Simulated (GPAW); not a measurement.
**Li2O (Fm-3m): the Li K absorption edge**

How does the Li K edge of Li2O (Fm-3m) move when the bonds are compressed or stretched?

Method: X-ray absorption from dipole matrix elements to empty bands, plane-wave PAW LDA, in GPAW 26.7.0.

Report form: the programs' logs are mostly left out.

### Step 1. Set-up

Symmetry: Fm-3m, No. 225, cubic system. Conventional cell: a = 4.610 Å, b = 4.610 Å, c = 4.610 Å, α = 90.00°, β = 90.00°, γ = 90.00°. Nearest to O lie 8 Li at 2.00 Å. Nearest to Li lie 4 O at 2.00 Å. Farther neighbours and most contacts between anions are not listed.

### Step 2. Ground state of the crystal

The ground state comes first: it tells whether the system has a gap, which decides how the excited electron is treated.

File scf.py:

```python
import numpy as np
from ase import Atoms
from ase.parallel import parprint, paropen
from gpaw import GPAW, PW, FermiDirac, Mixer, MixerDif, setup_paths
from gpaw.test import gen
setup_paths.insert(0, '.')
gen('Li', name='nch1s', xcname='LDA', corehole=(1, 0, 0), write_xml=True)
from gpaw.mpi import world
world.barrier()

atoms = Atoms('OLi2',
    cell=[[0, 2.305, 2.305],
     [2.305, 0, 2.305],
     [2.305, 2.305, 0]],
    scaled_positions=[[0, 0, 0],
     [0.75, 0.75, 0.75],
     [0.25, 0.25, 0.25]],
    pbc=True)
atoms.calc = calc = GPAW(legacy_gpaw=True, mode=PW(500, force_complex_dtype=True), xc='LDA', setups={1: 'nch1s'},
    kpts={'size': (9, 9, 9), 'gamma': True}, occupations=FermiDirac(0.05),
    charge=0, mixer=Mixer(0.1, 5, 50), maxiter=150,
    convergence={'density': 0.0001, 'eigenstates': 1e-6}, txt='scf.txt')
energy = atoms.get_potential_energy() + calc.get_reference_energy()
ef = calc.get_fermi_level()
out = dict(energy=energy, fermi=ef, forces=atoms.get_forces().tolist())
parprint(f'all-electron energy {energy:.4f} eV, Fermi level {ef:.4f} eV')
ev = np.array([[calc.get_eigenvalues(k, s) for k in range(len(calc.get_ibz_k_points()))] for s in range(calc.get_number_of_spins())])
out['homo'], out['lumo'], out['counts'] = ev[ev < ef].max(), ev[ev > ef].min(), sorted(set((ev < ef).sum((0, 2)).tolist()))
out['filled'] = (ev[:, 0] < ef).sum(1).tolist()
import json
with paropen('out.json', 'w') as f:
    json.dump(out, f)
```

The run is started by

```console
> OMP_NUM_THREADS=1 mpirun -n 4 gpaw python scf.py
```

It took 3.8 s on 4 MPI ranks of Arm Neoverse V1, shared host; peak memory 0.16 GiB.

The mesh shows a gap of 4.90 eV, so the hole is first treated in a charged cell, without the excited electron.

### Step 3. Supercell without a hole, the energy reference

The photon energy needs a difference of total energies, so the cell and mesh of the coming hole run are first run without a hole.

Edit scf.py of step 2 so:

```diff
@@ -10,12 +10,27 @@
 
-atoms = Atoms('OLi2',
-    cell=[[0, 2.305, 2.305],
-     [2.305, 0, 2.305],
-     [2.305, 2.305, 0]],
+atoms = Atoms('O6Li12',
+    cell=[[-2.305, -2.305, -4.61],
+     [-2.305, -2.305, 4.61],
+     [-2.305, 4.61, 2.305]],
     scaled_positions=[[0, 0, 0],
-     [0.75, 0.75, 0.75],
-     [0.25, 0.25, 0.25]],
+     [0.66666667, 0, 0.33333333],
+     [0.5, 0.5, 0],
+     [0.33333333, 0, 0.66666667],
+     [0.16666667, 0.5, 0.33333333],
+     [0.83333333, 0.5, 0.66666667],
+     [0.875, 0.625, 0],
+     [0.54166667, 0.625, 0.33333333],
+     [0.375, 0.125, 0],
+     [0.20833333, 0.625, 0.66666667],
+     [0.04166667, 0.125, 0.33333333],
+     [0.70833333, 0.125, 0.66666667],
+     [0.625, 0.875, 0],
+     [0.29166667, 0.875, 0.33333333],
+     [0.125, 0.375, 0],
+     [0.95833333, 0.875, 0.66666667],
+     [0.79166667, 0.375, 0.33333333],
+     [0.45833333, 0.375, 0.66666667]],
     pbc=True)
-atoms.calc = calc = GPAW(legacy_gpaw=True, mode=PW(500, force_complex_dtype=True), xc='LDA', setups={1: 'nch1s'},
-    kpts={'size': (9, 9, 9), 'gamma': True}, occupations=FermiDirac(0.05),
+atoms.calc = calc = GPAW(legacy_gpaw=True, mode=PW(500, force_complex_dtype=True), xc='LDA', setups={6: 'nch1s'},
+    kpts={'size': (4, 3, 4), 'gamma': True}, occupations=FermiDirac(0.02),
     charge=0, mixer=Mixer(0.1, 5, 50), maxiter=150,
```

The job ended after 17 s (4 MPI ranks; peak memory 0.27 GiB).

Reference energy: -14654.669 eV with the cores included.

### Step 4. Spectrum with FCH, Li atom 2

The holes are 5.6 Å apart. In GPAW the data set carries the hole's charge, so charge=0 means a charged cell and charge=-1 a neutral one. The excited electron is left out and a uniform background balances the charge. After the field has converged, empty bands are computed with the density fixed and the dipole matrix elements are summed.

The absorber has 4 O at 2.00 Å (tetrahedral, site symmetry -43m).

File xas.py:

```python
import numpy as np
from ase import Atoms
from ase.parallel import parprint, paropen
from gpaw import GPAW, PW, FermiDirac, Mixer, MixerDif, setup_paths
from gpaw.test import gen
setup_paths.insert(0, '.')
gen('Li', name='fch1s', xcname='LDA', corehole=(1, 0, 1), write_xml=True)
from gpaw.mpi import world
world.barrier()

atoms = Atoms('O6Li12',
    cell=[[-2.305, -2.305, -4.61],
     [-2.305, -2.305, 4.61],
     [-2.305, 4.61, 2.305]],
    scaled_positions=[[0, 0, 0],
     [0.66666667, 0, 0.33333333],
     [0.5, 0.5, 0],
     [0.33333333, 0, 0.66666667],
     [0.16666667, 0.5, 0.33333333],
     [0.83333333, 0.5, 0.66666667],
     [0.875, 0.625, 0],
     [0.54166667, 0.625, 0.33333333],
     [0.375, 0.125, 0],
     [0.20833333, 0.625, 0.66666667],
     [0.04166667, 0.125, 0.33333333],
     [0.70833333, 0.125, 0.66666667],
     [0.625, 0.875, 0],
     [0.29166667, 0.875, 0.33333333],
     [0.125, 0.375, 0],
     [0.95833333, 0.875, 0.66666667],
     [0.79166667, 0.375, 0.33333333],
     [0.45833333, 0.375, 0.66666667]],
    pbc=True)
atoms.calc = calc = GPAW(legacy_gpaw=True, mode=PW(500, force_complex_dtype=True), xc='LDA', setups={6: 'fch1s'},
    kpts={'size': (4, 3, 4), 'gamma': True}, occupations=FermiDirac(0.02),
    charge=0, mixer=Mixer(0.1, 5, 50), maxiter=150,
    convergence={'density': 0.0001, 'eigenstates': 1e-6}, txt='scf.txt')
energy = atoms.get_potential_energy() + calc.get_reference_energy()
ef = calc.get_fermi_level()
out = dict(energy=energy, fermi=ef, forces=atoms.get_forces().tolist())
parprint(f'all-electron energy {energy:.4f} eV, Fermi level {ef:.4f} eV')
ev = np.array([[calc.get_eigenvalues(k, s) for k in range(len(calc.get_ibz_k_points()))] for s in range(calc.get_number_of_spins())])
out['homo'], out['lumo'], out['counts'] = ev[ev < ef].max(), ev[ev > ef].min(), sorted(set((ev < ef).sum((0, 2)).tolist()))
out['filled'] = (ev[:, 0] < ef).sum(1).tolist()

from ase.units import Ha
from gpaw.xas import dipole_matrix_elements
nb = int(calc.get_number_of_electrons() / 2) + 90
top, nb = nb, nb + 8 + nb // 12
nscf = calc.fixed_density(kpts={'size': (5, 5, 5), 'gamma': True}, nbands=nb,
    convergence={'bands': top, 'eigenstates': 5e-3}, maxiter=60, txt='nscf.txt')
cell = atoms.cell.array
ops = [cell.T @ U.T @ np.linalg.inv(cell.T) for U in nscf.wfs.kd.symmetry.op_scc]
filled = [24]  # bands filled in the ground state, by spin
E = np.arange(-6, 34, 0.1)
fwhm = np.interp(E, [4, 25], [0.9, 3.5])
Y, X, zero, highest = 0, 0, 1e9, 1e9
for spin in range(nscf.get_number_of_spins()):
    wfs = nscf.wfs
    mine = wfs.bd.get_slice()  # this rank's bands
    A = dipole_matrix_elements(wfs.setups[6])
    eps = np.zeros((wfs.kd.nibzkpts, nb))
    d = np.zeros((3, A.shape[1], wfs.kd.nibzkpts, nb), complex)
    for kpt in wfs.kpt_u:
        if kpt.s == spin and 6 in kpt.P_ani:
            eps[kpt.k, mine] = kpt.eps_n * Ha
            d[:, :, kpt.k, mine] = (kpt.weight * wfs.nspins / 2) ** 0.5 * np.inner(A, kpt.P_ani[6])
    world.sum(eps)
    world.sum(d)
    T = np.einsum('amkn,bmkn->abkn', d, d.conj()).real
    T = sum(np.einsum('ai,ijkn,bj->abkn', R, T, R) for R in ops) / len(ops)
    empty = np.ones_like(eps, bool) & (np.arange(nb) >= filled[spin])
    zero, highest = min(zero, eps[empty].min()), min(highest, eps[:, top - 1].min())
    lines = [(eps, T, empty)] if spin == 0 else lines + [(eps, T, empty)]
for eps, T, empty in lines:
    f = np.einsum('aakn->akn', T).reshape(3, -1)
    x = eps.ravel() - zero
    w = np.interp(x, E, fwhm) / 2.35482
    g = np.exp(-0.5 * ((E[:, None] - x) / w) ** 2) / (w * (2 * np.pi) ** 0.5)
    Y = Y + (f * empty.ravel()) @ g.T
    X = X + (f * ~empty.ravel()) @ g.T
out.update(E=E.round(2).tolist(), xas=Y.tolist(), xes=X.tolist(), zero=zero, valid=highest - zero, nk=len(eps), nb=nb)
for i in range(0, len(E), 10):
    parprint(f'{E[i]:7.2f}', *(f'{v:10.3e}' for v in Y[:, i]))
import json
with paropen('out.json', 'w') as f:
    json.dump(out, f)
```

The run is started by

```console
> OMP_NUM_THREADS=1 mpirun -n 4 gpaw python xas.py
```

Elapsed: 93 s, on 4 MPI ranks; peak memory 0.43 GiB; 6.2 min of CPU time.

The Li K spectrum, Li atom 2, full core hole (charged cell) (energy from the lowest empty level; intensity scaled to a mean of 1 over the first 20 eV):

```
E (eV)  intensity
  -2.0       0.00
  -1.4       0.00
  -0.8       0.01
  -0.2       0.13
   0.4       0.56
   1.0       1.33
   1.6       2.01
   2.2       1.58
   2.8       0.69
   3.4       0.45
   4.0       0.90
   4.6       2.96
   5.2       3.47
   5.8       2.29
   6.4       1.34
   7.0       1.01
   7.6       0.66
   8.2       0.47
   8.8       0.38
   9.4       0.31
  10.0       0.34
  10.6       0.47
  11.2       0.63
  11.8       0.78
  12.4       0.85
  13.0       0.81
  13.6       0.71
  14.2       0.63
  14.8       0.64
  15.4       0.75
  16.0       0.90
  16.6       1.03
  17.2       1.04
  17.8       0.97
  18.4       0.84
  19.0       0.72
  19.6       0.61
  20.2       0.51
  20.8       0.43
  21.4       0.36
  22.0       0.31
  22.6       0.27
  23.2       0.25
  23.8       0.25
  24.4       0.25
  25.0       0.26
  25.6       0.25
  26.2       0.24
  26.8       0.22
  27.4       0.21
  28.0       0.20
  28.6       0.20
  29.2       0.21
  29.8       0.21
```

Main maxima below 24 eV (height): 1.7 eV (2.05), 5.0 eV (3.60), 12.4 eV (0.85) and 17.0 eV (1.05). A K edge sees empty p states on the absorber.

The hole costs E(hole) − E(ground) = 52.72 eV, and the lowest empty level of the hole cell on the spectrum's mesh lies at 5.82 eV, which puts the zero at 58.54 eV. One term is added: -3.34 eV, since the hole is spin-paired here and a spin-polarised one costs that much less in the free atom (computed apart). The photon energy is then 55.20 eV. The tabulated edge of the element is 54.7 eV. The functional and the charged cell's background leave an error in such absolute values: in the free atom LDA prices this hole 1.0 eV below PBE (computed apart), and PBE is itself good to a few eV.

### Step 5. Reference energy of the supercell

The cell changes for the next run, so it gets a reference energy of its own.

The cell differs from the one that the last finished run ended in (a 5.646 → 5.531 Å, b 5.646 → 5.531 Å, c 5.646 → 5.531 Å).

Edit scf.py of step 3 so:

```diff
@@ -11,5 +11,5 @@
 atoms = Atoms('O6Li12',
-    cell=[[-2.305, -2.305, -4.61],
-     [-2.305, -2.305, 4.61],
-     [-2.305, 4.61, 2.305]],
+    cell=[[-2.25794598, -2.25794598, -4.51589196],
+     [-2.25794598, -2.25794598, 4.51589196],
+     [-2.25794598, 4.51589196, 2.25794598]],
     scaled_positions=[[0, 0, 0],
```

The run is started by

```console
> OMP_NUM_THREADS=1 mpirun -n 4 gpaw python scf.py
```

It took 17 s on 4 MPI ranks; peak memory 0.27 GiB.

Reference energy: -14654.703 eV with the cores included.

### Step 6. Spectrum with FCH, Li atom 2

Shorter bonds are expected to push antibonding states and scattering resonances up, and longer ones down; the cell is scaled to test that.

Changed against the first core-hole run: volume scale from 1 to 0.94.

Edit xas.py of step 4 so:

```diff
@@ -11,5 +11,5 @@
 atoms = Atoms('O6Li12',
-    cell=[[-2.305, -2.305, -4.61],
-     [-2.305, -2.305, 4.61],
-     [-2.305, 4.61, 2.305]],
+    cell=[[-2.25794598, -2.25794598, -4.51589196],
+     [-2.25794598, -2.25794598, 4.51589196],
+     [-2.25794598, 4.51589196, 2.25794598]],
     scaled_positions=[[0, 0, 0],
@@ -47,3 +47,3 @@
 from gpaw.xas import dipole_matrix_elements
-nb = int(calc.get_number_of_electrons() / 2) + 90
+nb = int(calc.get_number_of_electrons() / 2) + 85
 top, nb = nb, nb + 8 + nb // 12
```

The run is started by

```console
> OMP_NUM_THREADS=1 mpirun -n 4 gpaw python xas.py
```

Elapsed: 80 s, on 4 MPI ranks; peak memory 0.41 GiB; 5.3 min of CPU time.

```
E (eV)  first run  this run
  -2.0       0.00      0.00
  -1.0       0.00      0.00
   0.0       0.23      0.20
   1.0       1.33      1.08
   2.0       1.89      1.92
   3.0       0.57      0.68
   4.0       0.90      0.45
   5.0       3.60      3.36
   6.0       1.87      2.71
   7.0       1.01      1.09
   8.0       0.51      0.62
   9.0       0.35      0.43
  10.0       0.34      0.33
  11.0       0.58      0.43
  12.0       0.82      0.68
  13.0       0.81      0.83
  14.0       0.65      0.73
  15.0       0.66      0.61
  16.0       0.90      0.70
  17.0       1.05      0.95
  18.0       0.93      1.04
  19.0       0.72      0.89
  20.0       0.54      0.69
  21.0       0.41      0.53
  22.0       0.31      0.40
  23.0       0.26      0.30
  24.0       0.25      0.25
  25.0       0.26      0.24
  26.0       0.24      0.25
  27.0       0.22      0.25
  28.0       0.20      0.22
  29.0       0.21      0.20
  30.0       0.22      0.19
```

The scaled spectrum changes by 25 % r.m.s. A shift of +0.2 eV leaves 12 %. The highest intensity below 16 eV goes from 5.0 eV (3.60) to 5.3 eV (3.86).

The photon energy of the zero moves by -0.09 eV.

### Step 7. Reference energy of the supercell

The cell differs from the one that the last finished run ended in (a 5.531 → 5.589 Å, b 5.531 → 5.589 Å, c 5.531 → 5.589 Å).

Edit scf.py of step 5 so:

```diff
@@ -11,5 +11,5 @@
 atoms = Atoms('O6Li12',
-    cell=[[-2.25794598, -2.25794598, -4.51589196],
-     [-2.25794598, -2.25794598, 4.51589196],
-     [-2.25794598, 4.51589196, 2.25794598]],
+    cell=[[-2.28171558, -2.28171558, -4.56343116],
+     [-2.28171558, -2.28171558, 4.56343116],
+     [-2.28171558, 4.56343116, 2.28171558]],
     scaled_positions=[[0, 0, 0],
```

The run is started by

```console
> OMP_NUM_THREADS=1 mpirun -n 4 gpaw python scf.py
```

Wall time 17 s (4 MPI ranks); peak memory 0.27 GiB; 68 s of CPU time.

Reference energy: -14654.722 eV with the cores included.

### Step 8. Spectrum with FCH, Li atom 2

Changed against the first core-hole run: volume scale from 1 to 0.97.

Edit xas.py of step 6 so:

```diff
@@ -11,5 +11,5 @@
 atoms = Atoms('O6Li12',
-    cell=[[-2.25794598, -2.25794598, -4.51589196],
-     [-2.25794598, -2.25794598, 4.51589196],
-     [-2.25794598, 4.51589196, 2.25794598]],
+    cell=[[-2.28171558, -2.28171558, -4.56343116],
+     [-2.28171558, -2.28171558, 4.56343116],
+     [-2.28171558, 4.56343116, 2.28171558]],
     scaled_positions=[[0, 0, 0],
@@ -47,3 +47,3 @@
 from gpaw.xas import dipole_matrix_elements
-nb = int(calc.get_number_of_electrons() / 2) + 85
+nb = int(calc.get_number_of_electrons() / 2) + 88
 top, nb = nb, nb + 8 + nb // 12
```

The run is started by

```console
> OMP_NUM_THREADS=1 mpirun -n 4 gpaw python xas.py
```

Run time: 82 s. Hardware: 4 MPI ranks; peak memory 0.42 GiB; 5.5 min of CPU time.

```
E (eV)  first run  this run
  -2.0       0.00      0.00
  -1.0       0.00      0.00
   0.0       0.23      0.21
   1.0       1.33      1.20
   2.0       1.89      1.92
   3.0       0.57      0.62
   4.0       0.90      0.61
   5.0       3.60      3.61
   6.0       1.87      2.23
   7.0       1.01      1.05
   8.0       0.51      0.56
   9.0       0.35      0.39
  10.0       0.34      0.33
  11.0       0.58      0.50
  12.0       0.82      0.76
  13.0       0.81      0.83
  14.0       0.65      0.69
  15.0       0.66      0.62
  16.0       0.90      0.80
  17.0       1.05      1.02
  18.0       0.93      1.00
  19.0       0.72      0.80
  20.0       0.54      0.61
  21.0       0.41      0.46
  22.0       0.31      0.35
  23.0       0.26      0.27
  24.0       0.25      0.24
  25.0       0.26      0.25
  26.0       0.24      0.25
  27.0       0.22      0.23
  28.0       0.20      0.21
  29.0       0.21      0.20
  30.0       0.22      0.20
```

The scaled spectrum changes by 12 % r.m.s. The highest intensity below 16 eV goes from 5.0 eV (3.60) to 5.2 eV (3.72).

The photon energy of the zero moves by -0.05 eV.

### Step 9. Reference energy of the supercell

The cell differs from the one that the last finished run ended in (a 5.589 → 5.702 Å, b 5.589 → 5.702 Å, c 5.589 → 5.702 Å).

Edit scf.py of step 7 so:

```diff
@@ -11,5 +11,5 @@
 atoms = Atoms('O6Li12',
-    cell=[[-2.28171558, -2.28171558, -4.56343116],
-     [-2.28171558, -2.28171558, 4.56343116],
-     [-2.28171558, 4.56343116, 2.28171558]],
+    cell=[[-2.32782327, -2.32782327, -4.65564653],
+     [-2.32782327, -2.32782327, 4.65564653],
+     [-2.32782327, 4.65564653, 2.32782327]],
     scaled_positions=[[0, 0, 0],
```

The run is started by

```console
> OMP_NUM_THREADS=1 mpirun -n 4 gpaw python scf.py
```

Elapsed: 22 s, on 4 MPI ranks; peak memory 0.28 GiB; 88 s of CPU time.

Reference energy: -14654.552 eV with the cores included.

### Step 10. Spectrum with FCH, Li atom 2

Changed against the first core-hole run: volume scale from 1 to 1.03.

Edit xas.py of step 8 so:

```diff
@@ -11,5 +11,5 @@
 atoms = Atoms('O6Li12',
-    cell=[[-2.28171558, -2.28171558, -4.56343116],
-     [-2.28171558, -2.28171558, 4.56343116],
-     [-2.28171558, 4.56343116, 2.28171558]],
+    cell=[[-2.32782327, -2.32782327, -4.65564653],
+     [-2.32782327, -2.32782327, 4.65564653],
+     [-2.32782327, 4.65564653, 2.32782327]],
     scaled_positions=[[0, 0, 0],
@@ -47,3 +47,3 @@
 from gpaw.xas import dipole_matrix_elements
-nb = int(calc.get_number_of_electrons() / 2) + 88
+nb = int(calc.get_number_of_electrons() / 2) + 93
 top, nb = nb, nb + 8 + nb // 12
```

The run is started by

```console
> OMP_NUM_THREADS=1 mpirun -n 4 gpaw python xas.py
```

Run time: 2.5 min. Hardware: 4 MPI ranks; peak memory 0.52 GiB; 9.9 min of CPU time.

```
E (eV)  first run  this run
  -2.0       0.00      0.00
  -1.0       0.00      0.00
   0.0       0.23      0.26
   1.0       1.33      1.45
   2.0       1.89      1.83
   3.0       0.57      0.54
   4.0       0.90      1.30
   5.0       3.60      3.41
   6.0       1.87      1.63
   7.0       1.01      0.95
   8.0       0.51      0.47
   9.0       0.35      0.32
  10.0       0.34      0.38
  11.0       0.58      0.66
  12.0       0.82      0.86
  13.0       0.81      0.77
  14.0       0.65      0.63
  15.0       0.66      0.74
  16.0       0.90      0.99
  17.0       1.05      1.03
  18.0       0.93      0.85
  19.0       0.72      0.65
  20.0       0.54      0.48
  21.0       0.41      0.36
  22.0       0.31      0.28
  23.0       0.26      0.25
  24.0       0.25      0.26
  25.0       0.26      0.25
  26.0       0.24      0.23
  27.0       0.22      0.21
  28.0       0.20      0.21
  29.0       0.21      0.22
  30.0       0.22      0.23
```

Against the first run the r.m.s. difference is 11 %. The highest intensity below 16 eV goes from 5.0 eV (3.60) to 4.8 eV (3.47).

The photon energy of the zero moves by +0.05 eV.

### Step 11. Supercell without a hole, the energy reference

The cell differs from the one that the last finished run ended in (a 5.702 → 5.757 Å, b 5.702 → 5.757 Å, c 5.702 → 5.757 Å).

Edit scf.py of step 9 so:

```diff
@@ -11,5 +11,5 @@
 atoms = Atoms('O6Li12',
-    cell=[[-2.32782327, -2.32782327, -4.65564653],
-     [-2.32782327, -2.32782327, 4.65564653],
-     [-2.32782327, 4.65564653, 2.32782327]],
+    cell=[[-2.35020756, -2.35020756, -4.70041511],
+     [-2.35020756, -2.35020756, 4.70041511],
+     [-2.35020756, 4.70041511, 2.35020756]],
     scaled_positions=[[0, 0, 0],
```

The run is started by

```console
> OMP_NUM_THREADS=1 mpirun -n 4 gpaw python scf.py
```

Wall time 24 s (4 MPI ranks); peak memory 0.28 GiB.

Reference energy: -14654.388 eV with the cores included.

[end of part 1 of 2]

[Logs are printed without paths, hosts, clocks, repeated set-up lines and the standing remarks that a program may print on its own settings, such as how far it seeks lower states.]

[Hosts, paths, dates, database ids (printed as entryN), source tags and the programs' standing remarks are cut or masked in the printed files.]

[Lists of maxima count a maximum above −3 eV only where it reaches 4 % of the highest in the window and stands out from its surroundings by 2 % of it (1.5 % where it reaches 55 %); shoulders and weaker maxima are passed over, and of the rest the first, up to two pre-edge ones and the few strongest are named.]
